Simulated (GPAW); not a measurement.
Records of electronic-structure calculations.

**ZnS (Wurtzite-2H): optical spectrum from first principles**

It takes space group P6_3mc (No. 186, hexagonal). Conventional cell: a = 3.811 Å, b = 3.811 Å, c = 6.234 Å, α = 90.00°, β = 90.00°, γ = 120.00°. Nearest to Zn lie 4 S at 2.31 to 2.40 Å. Nearest to S lie 4 Zn at 2.31 to 2.40 Å. Farther neighbours and most contacts between anions are not listed.

| Item | Value |
| --- | --- |
| method | DFT, PBE, plane-wave PAW (GPAW data sets), scalar-relativistic, RPA, optical limit (and 2 further levels or steps) |
| program | GPAW 26.7.0 |
| settings of one run | response mesh 10×10×5, line width 0.2 eV, local field cutoff 60 eV, cutoff 500 eV, RPA kernel |
| cost | 3 runs, 3.5 min in all on 1 thread of Arm Neoverse V2, shared host (the runs of this entry) |
| notes | The database entry behind the starting cell differs from later determinations by our own check (about 0.4 % short). The mesh misses the corner K of the hexagonal zone, so gaps read from it can be too wide where band edges lie there. In this version of GPAW the matrix elements of the optical limit are incomplete, which can lower ε − 1 by up to a tenth where first-row anions or d states rule, and shift it by more in d metals. Excitons and phonon-assisted transitions are missing; PBE gaps are as a rule too small, which pulls the onset down and ε∞ up. Distinct maxima of Im ε, read by a parabola through the highest points, lie at 5.53 eV (8.8), 6.64 eV (7.5) and 8.66 eV (4.8) for E ∥ x. |
| electronic dielectric constant ε∞, mean over x, y and z (by symmetry where fewer were run) (RPA) | 5.52 |
| main peak of Im epsilon, first axis | 5.53 eV |

At this level (PBE, RPA) ZnS has a mean ε∞ = 5.52 and n = 2.36 at 1550 nm (E ∥ x), and Im ε peaks at 5.5 eV (E ∥ x). On the mesh the gap is 2.24 eV and the least direct gap 2.24 eV.

[Hosts, paths, dates, database ids (printed as entryN), source tags and the programs' standing remarks are cut or masked in the printed files.]
